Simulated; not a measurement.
## Zn (P6_3/mmc, 2 atoms in the cell): energy less the reference against volume, fitted and tested on a withheld row

The database entry behind the starting cell differs from later determinations by our own check (about 0.3 % long), so it need not match the best structure at ambient conditions.

System: Zn (P6_3/mmc, 2 atoms in the cell), 2 Zn in the cell. From the study “Phonons of Zn (P6_3/mmc, 2 atoms in the cell) against volume”.

Method: DFT LDA, scalar-relativistic, plane waves, PAW; PAW set soft_1. Settings shared by all rows: cutoff 420 eV. The PAW files were made for PBE; the program adapts parts of them to the functional of the run, but their partial waves stay those of PBE, an approximation that was not tested in this session. Only the zone centre was solved, so an instability at another wavevector cannot show here.

Each row is one cell with its response, relaxed at fixed volume as far as symmetry leaves anything free; energies are extrapolated to zero smearing, and E0 is that at rest; shape and atoms are relaxed in each cell where symmetry leaves them free; all runs use 18×18×10 k points and Methfessel-Paxton smearing of 0.2 eV.

Results; the value marked ? is withheld:

```csv
volume (Å³/atom),energy less the reference (meV/atom)
12.305,41.99
12.579,?
12.852,15.98
13.126,6.69
13.399,1.55
13.536,0.37
13.673,0.00
13.946,1.52
14.219,5.71
14.493,12.30
```

**Question.** Fit the rows given and predict the energy less the reference at volume = 12.579 Å³/atom.

**Law.** Energy against volume follows the Birch–Murnaghan form, which is a polynomial in the Eulerian strain: third order, a cubic in t = (V/13.536)^(−2/3) − 1. In symbols, E = c0 + c1 t + c2 t² + c3 t³, with energy less the reference in meV/atom.

**Fit.** Least squares on 9 rows gives c0 = 0.55182, c1 = 141.164, c2 = 8528.81 and c3 = -15715.6.

```csv
volume (Å³/atom),t,computed,fit,computed − fit
12.305,0.065628,41.99,42.108,-0.118
12.852,0.035173,15.98,15.385,0.595
13.126,0.020717,6.69,6.997,-0.307
13.399,0.0068049,1.55,1.902,-0.352
13.536,0,0.37,0.552,-0.182
13.673,-0.006691,0.00,-0.006,0.006
13.946,-0.019697,1.52,1.200,0.320
14.219,-0.032285,5.71,5.413,0.297
14.493,-0.044521,12.30,12.559,-0.259
```

The slope vanishes at t = -0.008095, so the minimum lies at V = 13.536 × (1 + t)^(−3/2) = 13.7 Å³/atom. There B = V d²E/dV² = (4/9)(1 + t)² (d²E/dt²) / V = 91.1 GPa.

**Prediction.** At volume = 12.579 Å³/atom, t = 0.050097, so the law predicts 27.053 meV/atom. The computed value is 29.91 meV/atom, 2.857 above the prediction. The row lies between fitted rows, so this is an interpolation. The miss is 9.2 times the rms residual of the fit, 0.312.

So the prediction fails: the law follows the fitted rows but not this one.

Measured cost of this study's runs, whether or not they are used above (LDA, Zn, 2 atoms, cutoff 420 eV), all on 4 threads of Arm Neoverse V1, shared host:

| run | k-mesh | runs | wall time |
| --- | --- | --- | --- |
| cell relaxation | 9×9×4 | 1 | 2.1 s |
| cell relaxation | 18×18×10 | 11 | 6.1 to 17 s each |
| DFPT phonons | 18×18×10 | 10 | 17 to 19 s each |

[Logs are printed without paths, hosts, clocks, repeated set-up lines and the standing remarks that a program may print on its own settings, such as how far it seeks lower states.]

[Hosts, paths, dates, database ids (printed as entryN), source tags and the programs' standing remarks are cut or masked in the printed files.]
